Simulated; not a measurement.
# Li2Si2O5 (Ccc2): the host for defect calculations

Aim: the runs on the perfect crystal Li2Si2O5 (Ccc2) that a defect calculation needs first.

Main program and level: unnamed code; plane-wave PAW DFT, PBEsol; relaxation of the defect-free supercell from random displacements, a test of the host's stability.

## Step 1: Starting point

The cell holds 144 atoms: 32 Li, 32 Si and 80 O. Its edges and angles: a = 11.652 Å, b = 14.671 Å, c = 9.579 Å, α = 90.0°, β = 90.0°, γ = 90.0°.

## Step 2: Defect free supercell relaxed from displaced atoms

The input displaces the atoms at random before the relaxation, so that it can leave a symmetric saddle if there is one.

Input file pristine.rattled/input.yaml:

```yaml
crystal:
  lattice:
    - [-11.6521170355, 0.0, 0.0]
    - [0.0, 14.6709704338, 0.0]
    - [0.0, 0.0, -9.5794150739]
  atoms:
    - { symbol: Li, position: [0.076044202, 0.0574875102, 0.2981587015] }
    - { symbol: Li, position: [0.326044202, 0.5574875102, 0.2981587015] }
    - { symbol: Li, position: [0.076044202, 0.9425124898, 0.0481587015] }
    - { symbol: Li, position: [0.326044202, 0.4425124898, 0.0481587015] }
    - { symbol: Li, position: [0.173955798, 0.5574875102, 0.0481587015] }
    - { symbol: Li, position: [0.423955798, 0.0574875102, 0.0481587015] }
    - { symbol: Li, position: [0.173955798, 0.4425124898, 0.2981587015] }
    - { symbol: Li, position: [0.423955798, 0.9425124898, 0.2981587015] }
    - { symbol: Si, position: [0.1720439192, 0.1477488335, 0.0467924778] }
    - { symbol: Si, position: [0.4220439192, 0.6477488335, 0.0467924778] }
    - { symbol: Si, position: [0.0779560808, 0.3522511665, 0.0467924778] }
    - { symbol: Si, position: [0.3279560808, 0.8522511665, 0.0467924778] }
    - { symbol: Si, position: [0.0779560808, 0.6477488335, 0.2967924778] }
    - { symbol: Si, position: [0.3279560808, 0.1477488335, 0.2967924778] }
    - { symbol: Si, position: [0.1720439192, 0.8522511665, 0.2967924778] }
    - { symbol: Si, position: [0.4220439192, 0.3522511665, 0.2967924778] }
    - { symbol: O, position: [0.1658735887, 0.5710098396, 0.2494439227] }
    - { symbol: O, position: [0.4158735887, 0.0710098396, 0.2494439227] }
    - { symbol: O, position: [0.1658735887, 0.4289901604, 0.4994439227] }
    - { symbol: O, position: [0.4158735887, 0.9289901604, 0.4994439227] }
    - { symbol: O, position: [0.125, 0.75, 0.2672261151] }
    - { symbol: O, position: [0.375, 0.25, 0.2672261151] }
    - { symbol: O, position: [0.0841264113, 0.9289901604, 0.2494439227] }
    - { symbol: O, position: [0.3341264113, 0.4289901604, 0.2494439227] }
    - { symbol: O, position: [0.125, 0.25, 0.0172261151] }
    - { symbol: O, position: [0.375, 0.75, 0.0172261151] }
    - { symbol: O, position: [0.2025648302, 0.8628392958, 0.4651581705] }
    - { symbol: O, position: [0.4525648302, 0.3628392958, 0.4651581705] }
    - { symbol: O, position: [0.2025648302, 0.1371607042, 0.2151581705] }
    - { symbol: O, position: [0.4525648302, 0.6371607042, 0.2151581705] }
[... 108 atom lines left out ...]
    - { symbol: O, position: [0.5474351698, 0.3628392958, 0.7151581705] }
    - { symbol: O, position: [0.7974351698, 0.8628392958, 0.7151581705] }
    - { symbol: O, position: [0.5474351698, 0.6371607042, 0.9651581705] }
    - { symbol: O, position: [0.7974351698, 0.1371607042, 0.9651581705] }
    - { symbol: O, position: [0.5841264113, 0.0710098396, 0.9994439227] }
    - { symbol: O, position: [0.8341264113, 0.5710098396, 0.9994439227] }
basis:
  ecutwfc: 420
  xc_grid: 2
hamiltonian:
  xc: pbesol
kpoints:
  mp_grid: { grid: [1, 1, 1] }
scf:
  occupations: { method: fermi_dirac, width: 0.01 }
  max_iter: 80
output:
  forces: true
relax:
  f_tol: 0.01
  max_steps: 120
  random_displacement: { amplitude: 0.08, seed: 57 }
checkpoint:
  write: "../pristine.rattled.run"
  compress: false
  write_wavefunctions: false
  write_every: 100000
```

Run with:

```
dft run input.yaml --threads 4 --pin off --max-ram 7536MiB --backend cpu --events-out ev --progress --plain --runs-dir out
```

Numbers of over 12 decimals in the logs are rounded to 6 here.

The program printed:

```text
[... repeated set-up lines and file paths are left out, and long positions are rounded to six places ...]
Engine: dft, aarch64-unknown-linux-gnu
Pseudopotentials: kind: paw
Pseudopotential: Li, paw, valence charge 3, recommended cutoff 420 eV (normal), Li.paw
Pseudopotential: Si, paw, valence charge 4, recommended cutoff 420 eV (normal), Si.paw
Pseudopotential: O, paw, valence charge 6, recommended cutoff 420 eV (normal), O.paw
Functional definition: PBEsol
  exchange = pbesol_x
  correlation = pbesol_c
Crystal: 144 atoms, lattice volume = 1637.581 Å³
Basis set: ecut = 420 eV, 31987 PW (Γ), exchange–correlation on 160×200×144 points (8 copies of the dense FFT grid, shifted against one another)
Bands: 496, of which v1, the nominal top of the filled ones, is band 352 counted from 1 (351 counted from 0)
Symmetry: 1 space group operations
k-points: 1
Non-local potential: Li, projectors of the file, l = 0: 3, l = 1: 2, l = 2: 1
Non-local potential: Si, projectors of the file, l = 0: 2, l = 1: 2, l = 2: 2
Non-local potential: O, projectors of the file, l = 0: 2, l = 1: 2, l = 2: 1
PAW form: soft (Blöchl's): semilocal exchange-correlation on the pseudo side does not see the compensation charge
PAW frozen core: Si, regenerated for the run's functional, and the local potential with it (the file was generated under x = pbe(κ = 0.804, μ = 0.219515), c = pbe(β = 0.066725))
PAW frozen core: O, regenerated for the run's functional, and the local potential with it (the file was generated under x = pbe(κ = 0.804, μ = 0.219515), c = pbe(β = 0.066725))
PAW one-centre angular grid: Li, 110 points (default); XC on 64 Gauss nodes
PAW one-centre angular grid: Si, 110 points (default); XC on 64 Gauss nodes
PAW one-centre angular grid: O, 110 points (default); XC on 64 Gauss nodes
Initial density: superposition of atomic densities (neutral atoms: chi_scale 0, normalization atom), corrected by the library's trained network
Initial wavefunctions: pseudopotential atomic-orbital guess
Functional: x = pbesol(κ = 0.804, μ = 0.123457), c = pbesol(β = 0.046)
SCF iter   1: F=—  HF=-71421.092544 eV  |F-HF|=—  |Δ(HF+E_count)|=         —  Δρ=1.17e-2  dr2=1.78e0  ethr=1.77e-3  ⟨swp⟩=6.0  Hψ=2208  notcnv=0  defer=69
preconditioner: auto → Resta (q_TF=auto, 2.370 Å⁻¹)  ε∞=3.1  [insulator: Δε(μ)=4.309 eV  Ē_g=16.082 eV  σ=0.010 eV  W_gap=1.00  n_scr=368 (ndim 8)  ℏωp=23.2 eV  f_vac=0.112  D(μ)=0.00/eV (n_scr^D=0)  ε∞_Penn≈3.1]
SCF iter   2: F=—  HF=-71420.579120 eV  |F-HF|=—  |Δ(HF+E_count)|=   5.13e-1  Δρ=2.15e-3  dr2=3.87e-2  ethr=2.53e-4  ⟨swp⟩=2.0  Hψ=817  notcnv=0  defer=139
SCF iter   3: F=—  HF=-71420.575839 eV  |F-HF|=—  |Δ(HF+E_count)|=   3.28e-3  Δρ=8.49e-4  dr2=9.64e-3  ethr=5.49e-6  ⟨swp⟩=2.0  Hψ=636  notcnv=0  defer=139
SCF iter   4: F=—  HF=-71420.577499 eV  |F-HF|=—  |Δ(HF+E_count)|=   1.66e-3  Δρ=5.22e-4  dr2=3.73e-3  ethr=1.37e-6  ⟨swp⟩=2.0  Hψ=624  notcnv=0  defer=139
SCF iter   5: F=—  HF=-71420.577493 eV  |F-HF|=—  |Δ(HF+E_count)|=   6.22e-6  Δρ=9.86e-5  dr2=2.30e-4  ethr=5.29e-7  ⟨swp⟩=2.0  Hψ=603  notcnv=0  defer=139
SCF iter   6: F=—  HF=-71420.577605 eV  |F-HF|=—  |Δ(HF+E_count)|=   1.12e-4  Δρ=5.76e-5  dr2=4.66e-5  ethr=3.26e-8  ⟨swp⟩=2.0  Hψ=848  notcnv=0  defer=139
SCF iter   7: F=—  HF=-71420.577613 eV  |F-HF|=—  |Δ(HF+E_count)|=   8.80e-6  Δρ=1.54e-5  dr2=4.11e-6  ethr=6.62e-9  ⟨swp⟩=2.0  Hψ=677  notcnv=0  defer=139
SCF iter   8: F=-71420.577620 eV  HF=-71420.577620 eV  |F-HF|=3.23e-7  |Δ(HF+E_count)|=   6.59e-6  Δρ=5.61e-6  dr2=4.95e-7  ethr=3.55e-10  ⟨swp⟩=4.0  Hψ=1250  notcnv=0
SCF 1 converged in 8 iterations: F = -71420.577620 eV  dr2 = 4.95e-7
  greatest PAW one-centre occupation: 1.000 electrons in one spin orbital (limit 2), on the Li atom at site 37 (counted from 0), in its partial waves of l = 0
relax step   1: F+E_penalty+E_count = -71420.57762030 eV  Δ(F+E_penalty+E_count) = +0.000e0 eV  max|allowed force component| = 9.247e0 eV/Å  Δτ_max = 0.0000 Å  (8 SCF iters, dr2 threshold 2.50e-6 eV, accepted)
[... the SCF cycles and remarks between the steps are left out from here to the last step ...]
relax step   2: F+E_penalty+E_count = -71427.52960413 eV  Δ(F+E_penalty+E_count) = -6.952e0 eV  max|allowed force component| = 5.159e0 eV/Å  Δτ_max = 0.0622 Å  (6 SCF iters, dr2 threshold 1.00e-4 eV, accepted)
relax step   3: F+E_penalty+E_count = -71432.23858381 eV  Δ(F+E_penalty+E_count) = -4.709e0 eV  max|allowed force component| = 2.483e-1 eV/Å  Δτ_max = 0.0997 Å  (7 SCF iters, dr2 threshold 1.00e-4 eV, accepted)
relax step   4: F+E_penalty+E_count = -71432.30813836 eV  Δ(F+E_penalty+E_count) = -6.955e-2 eV  max|allowed force component| = 3.231e-2 eV/Å  Δτ_max = 0.0497 Å  (7 SCF iters, dr2 threshold 3.85e-6 eV, accepted)
SCF iter   1: F=—  HF=-71432.316158 eV  |F-HF|=—  |Δ(HF+E_count)|=         —  Δρ=1.40e-3  dr2=1.83e-2  ethr=3.20e-5  ⟨swp⟩=3.0  Hψ=909  notcnv=0  defer=139
SCF iter   2: F=—  HF=-71432.314027 eV  |F-HF|=—  |Δ(HF+E_count)|=   2.13e-3  Δρ=7.65e-4  dr2=5.62e-3  ethr=2.60e-6  ⟨swp⟩=1.0  Hψ=571  notcnv=0  defer=139
SCF iter   3: F=—  HF=-71432.313523 eV  |F-HF|=—  |Δ(HF+E_count)|=   5.04e-4  Δρ=1.66e-4  dr2=3.14e-4  ethr=7.98e-7  ⟨swp⟩=2.0  Hψ=627  notcnv=0  defer=139
SCF iter   4: F=—  HF=-71432.313449 eV  |F-HF|=—  |Δ(HF+E_count)|=   7.38e-5  Δρ=5.50e-5  dr2=2.90e-5  ethr=4.46e-8  ⟨swp⟩=2.0  Hψ=638  notcnv=0  defer=139
SCF iter   5: F=—  HF=-71432.312098 eV  |F-HF|=—  |Δ(HF+E_count)|=   1.35e-3  Δρ=1.44e-5  dr2=2.70e-6  ethr=4.12e-9  ⟨swp⟩=2.0  Hψ=709  notcnv=0  defer=139
SCF iter   6: F=—  HF=-71432.312099 eV  |F-HF|=—  |Δ(HF+E_count)|=   5.82e-7  Δρ=6.84e-6  dr2=6.03e-7  ethr=3.83e-10  ⟨swp⟩=2.0  Hψ=676  notcnv=0  defer=139
SCF iter   7: F=-71432.312099 eV  HF=-71432.312099 eV  |F-HF|=1.87e-8  |Δ(HF+E_count)|=   1.27e-7  Δρ=2.39e-6  dr2=7.82e-8  ethr=1.42e-11  ⟨swp⟩=2.0  Hψ=1494  notcnv=0
SCF 5 converged in 7 iterations: F = -71432.312099 eV  dr2 = 7.82e-8
relax step   5: F+E_penalty+E_count = -71432.31209918 eV  Δ(F+E_penalty+E_count) = -3.961e-3 eV  max|allowed force component| = 7.171e-3 eV/Å  Δτ_max = 0.0170 Å  (7 SCF iters, accepted)
SCF converged after 7 iterations
Free energy (F): -71432.312099 eV
Harris-Foulkes:  -71432.312099 eV  (|F-HF|=1.87e-8)
Internal energy: -71432.312099 eV  (E = F + TS)
E sigma→0 (E₀):  -71432.312099 eV
Fermi energy:    5.185540 eV
--- Per-component energies (eV) ---
  E_band       = -4988.099057
  E_kinetic    = 16376.404990
  E_local      = -41549.089415  (includes V_loc(G=0)·N_el)
  E_nonlocal   = 3592.920526
  E_hartree    = 14751.558707
  E_xc         = -7997.128501
  E_vxc        = -9522.698386  (∫ρ·V_xc dr)
[...]
atom 136  O      0.00096104     0.00132650    -0.00026287
  atom 137  O      0.00050349     0.00072388     0.00002884
  atom 138  O      0.00175462    -0.00155444    -0.00020574
  atom 139  O     -0.00009466     0.00060586    -0.00128268
  atom 140  O     -0.00199683    -0.00153271    -0.00059244
  atom 141  O     -0.00068020    -0.00277650    -0.00108358
  atom 142  O     -0.00085582     0.00303025     0.00142646
  atom 143  O      0.00066753    -0.00082102     0.00171161
  atom 144  O      0.00165653    -0.00170133    -0.00052440
  max |Σ_I F_I| component: 8.59e-5 eV/Å
--- Relaxed structure (5 steps of the walk, 5 accepted, 0 SCFs on fresh bases) ---
  F+E_penalty+E_count = -71432.31209918 eV   max|allowed force component| = 7.171e-3 eV/Å
  atoms:
    - { symbol: Li, position: [0.076073, 0.057453, 0.298069] }
    - { symbol: Li, position: [0.326464, 0.557128, 0.298150] }
    - { symbol: Li, position: [0.076442, 0.942481, 0.048149] }
    - { symbol: Li, position: [0.326073, 0.442197, 0.048065] }
    - { symbol: Li, position: [0.174310, 0.557398, 0.048109] }
    - { symbol: Li, position: [0.423887, 0.057134, 0.048120] }
    - { symbol: Li, position: [0.173907, 0.442501, 0.298061] }
    - { symbol: Li, position: [0.424293, 0.942183, 0.298118] }
    - { symbol: Si, position: [0.172067, 0.147657, 0.046533] }
    - { symbol: Si, position: [0.422342, 0.647469, 0.046554] }
    - { symbol: Si, position: [0.077989, 0.352182, 0.046517] }
    - { symbol: Si, position: [0.328260, 0.851969, 0.046562] }
    - { symbol: Si, position: [0.078281, 0.647648, 0.296512] }
    - { symbol: Si, position: [0.328019, 0.147438, 0.296538] }
    - { symbol: Si, position: [0.172325, 0.852170, 0.296586] }
    - { symbol: Si, position: [0.422056, 0.351934, 0.296503] }
    - { symbol: O, position: [0.166384, 0.571004, 0.249268] }
    - { symbol: O, position: [0.415809, 0.070570, 0.249300] }
    - { symbol: O, position: [0.165814, 0.429041, 0.499257] }
    - { symbol: O, position: [0.416330, 0.928637, 0.499335] }
    - { symbol: O, position: [0.125013, 0.749996, 0.266984] }
    - { symbol: O, position: [0.375286, 0.249616, 0.266867] }
    - { symbol: O, position: [0.084528, 0.929031, 0.249340] }
    - { symbol: O, position: [0.334028, 0.428641, 0.249289] }
    - { symbol: O, position: [0.125288, 0.249986, 0.017001] }
    - { symbol: O, position: [0.375037, 0.749649, 0.016956] }
    - { symbol: O, position: [0.202919, 0.862718, 0.464901] }
    - { symbol: O, position: [0.452619, 0.362486, 0.464832] }
    - { symbol: O, position: [0.202617, 0.137029, 0.214860] }
    - { symbol: O, position: [0.452926, 0.636985, 0.214885] }
    - { symbol: O, position: [0.047373, 0.362730, 0.214828] }
    - { symbol: O, position: [0.297718, 0.862573, 0.214889] }
    - { symbol: O, position: [0.047710, 0.637059, 0.464839] }
    - { symbol: O, position: [0.297447, 0.136931, 0.464868] }
    - { symbol: O, position: [0.084029, 0.070998, 0.499239] }
    - { symbol: O, position: [0.334572, 0.570581, 0.499314] }
    - { symbol: Li, position: [0.076099, 0.057418, 0.798116] }
    - { symbol: Li, position: [0.326443, 0.557151, 0.798082] }
    - { symbol: Li, position: [0.076460, 0.942520, 0.548095] }
    - { symbol: Li, position: [0.326068, 0.442198, 0.548077] }
    - { symbol: Li, position: [0.174294, 0.557415, 0.548071] }
    - { symbol: Li, position: [0.423909, 0.057126, 0.548132] }
    - { symbol: Li, position: [0.173928, 0.442498, 0.798074] }
    - { symbol: Li, position: [0.424240, 0.942203, 0.798148] }
    - { symbol: Si, position: [0.172075, 0.147678, 0.546517] }
    - { symbol: Si, position: [0.422351, 0.647463, 0.546539] }
    - { symbol: Si, position: [0.077999, 0.352188, 0.546496] }
    - { symbol: Si, position: [0.328276, 0.851956, 0.546577] }
    - { symbol: Si, position: [0.078273, 0.647656, 0.796525] }
    - { symbol: Si, position: [0.328012, 0.147448, 0.796527] }
    - { symbol: Si, position: [0.172321, 0.852177, 0.796554] }
    - { symbol: Si, position: [0.422085, 0.351938, 0.796508] }
    - { symbol: O, position: [0.166369, 0.571005, 0.749284] }
    - { symbol: O, position: [0.415808, 0.070573, 0.749325] }
    - { symbol: O, position: [0.165820, 0.429025, 0.999274] }
    - { symbol: O, position: [0.416309, 0.928657, 0.999327] }
    - { symbol: O, position: [0.124977, 0.750009, 0.766971] }
    - { symbol: O, position: [0.375308, 0.249618, 0.766873] }
    - { symbol: O, position: [0.084566, 0.929059, 0.749275] }
    - { symbol: O, position: [0.334038, 0.428638, 0.749306] }
    - { symbol: O, position: [0.125337, 0.250013, 0.516939] }
    - { symbol: O, position: [0.375006, 0.749625, 0.516924] }
    - { symbol: O, position: [0.202900, 0.862723, 0.964883] }
    - { symbol: O, position: [0.452621, 0.362482, 0.964842] }
    - { symbol: O, position: [0.202606, 0.137054, 0.714844] }
    - { symbol: O, position: [0.452934, 0.636977, 0.714872] }
    - { symbol: O, position: [0.047390, 0.362719, 0.714816] }
    - { symbol: O, position: [0.297747, 0.862532, 0.714910] }
    - { symbol: O, position: [0.047712, 0.637068, 0.964852] }
    - { symbol: O, position: [0.297426, 0.136920, 0.964850] }
    - { symbol: O, position: [0.084031, 0.070958, 0.999298] }
    - { symbol: O, position: [0.334555, 0.570602, 0.999294] }
    - { symbol: Li, position: [0.576024, 0.057394, 0.298134] }
    - { symbol: Li, position: [0.826367, 0.557090, 0.298050] }
    - { symbol: Li, position: [0.576394, 0.942480, 0.048145] }
    - { symbol: Li, position: [0.826027, 0.442184, 0.048026] }
    - { symbol: Li, position: [0.674284, 0.557404, 0.048061] }
    - { symbol: Li, position: [0.923952, 0.057127, 0.048109] }
    - { symbol: Li, position: [0.673880, 0.442447, 0.298048] }
    - { symbol: Li, position: [0.924326, 0.942247, 0.298196] }
    - { symbol: Si, position: [0.672075, 0.147624, 0.046561] }
    - { symbol: Si, position: [0.922311, 0.647436, 0.046530] }
    - { symbol: Si, position: [0.578027, 0.352139, 0.046519] }
    - { symbol: Si, position: [0.828300, 0.851975, 0.046609] }
    - { symbol: Si, position: [0.578294, 0.647671, 0.296541] }
    - { symbol: Si, position: [0.828009, 0.147408, 0.296567] }
    - { symbol: Si, position: [0.672363, 0.852186, 0.296600] }
    - { symbol: Si, position: [0.922022, 0.351950, 0.296502] }
[...]
- { symbol: Li, position: [0.576040, 0.057378, 0.798153] }
    - { symbol: Li, position: [0.826375, 0.557109, 0.798101] }
    - { symbol: Li, position: [0.576393, 0.942455, 0.548185] }
    - { symbol: Li, position: [0.826005, 0.442206, 0.548074] }
    - { symbol: Li, position: [0.674280, 0.557407, 0.548069] }
    - { symbol: Li, position: [0.923963, 0.057147, 0.548147] }
    - { symbol: Li, position: [0.673903, 0.442435, 0.798072] }
    - { symbol: Li, position: [0.924341, 0.942216, 0.798092] }
    - { symbol: Si, position: [0.672066, 0.147604, 0.546570] }
    - { symbol: Si, position: [0.922316, 0.647445, 0.546520] }
    - { symbol: Si, position: [0.578026, 0.352128, 0.546493] }
    - { symbol: Si, position: [0.828284, 0.851990, 0.546609] }
    - { symbol: Si, position: [0.578303, 0.647660, 0.796541] }
    - { symbol: Si, position: [0.828017, 0.147415, 0.796553] }
    - { symbol: Si, position: [0.672350, 0.852179, 0.796626] }
    - { symbol: Si, position: [0.922034, 0.351951, 0.796493] }
[...]
- { symbol: O, position: [0.625363, 0.249952, 0.516974] }
    - { symbol: O, position: [0.875040, 0.749656, 0.517068] }
    - { symbol: O, position: [0.702932, 0.862764, 0.964946] }
    - { symbol: O, position: [0.952602, 0.362562, 0.964813] }
    - { symbol: O, position: [0.702614, 0.136985, 0.714890] }
    - { symbol: O, position: [0.952926, 0.636862, 0.714833] }
    - { symbol: O, position: [0.547440, 0.362685, 0.714817] }
    - { symbol: O, position: [0.797728, 0.862645, 0.714922] }
    - { symbol: O, position: [0.547744, 0.637092, 0.964868] }
    - { symbol: O, position: [0.797428, 0.136805, 0.964872] }
    - { symbol: O, position: [0.583969, 0.070984, 0.999335] }
    - { symbol: O, position: [0.834500, 0.570596, 0.999242] }
```

It took 2.9 min on 4 threads of Arm Neoverse N1, shared host; peak memory 2.4 GiB.

Relaxation path:

```tsv
step	energy less that of the first step (eV)	largest force component (eV/Å)
1	0.0000	9.2468
2	-6.9520	5.1590
3	-11.6610	0.2483
4	-11.7305	0.0323
5	-11.7345	0.0072
```

The relaxation ends 81 meV an atom lower than the displaced start, with a largest force component of 0.0072 eV/Å.

## Step 3: Results

| Property | Result |
| --- | --- |
| symmetric supercell less the displaced and relaxed one | 0.000 eV |

The energy fell by 11.734 eV from the randomly displaced start; against the sites as typed, O96 ends farthest off, by 0.01 Å, once the mean shift is taken out. The displaced cell ends within 0.01 eV of the symmetric one, so no lower structure shows in this supercell. All at zero temperature.

[Logs are printed without paths, hosts, clocks, repeated set-up lines and the standing remarks that a program may print on its own settings, such as how far it seeks lower states.]

[Hosts, paths, dates, database ids (printed as entryN), source tags and the programs' standing remarks are cut or masked in the printed files.]

[Runs of the host that timed out are not shown.]

[For some hosts the program warned that the k-mesh of the response run may be too coarse for force constants and the static dielectric constant; such warnings are not always shown.]
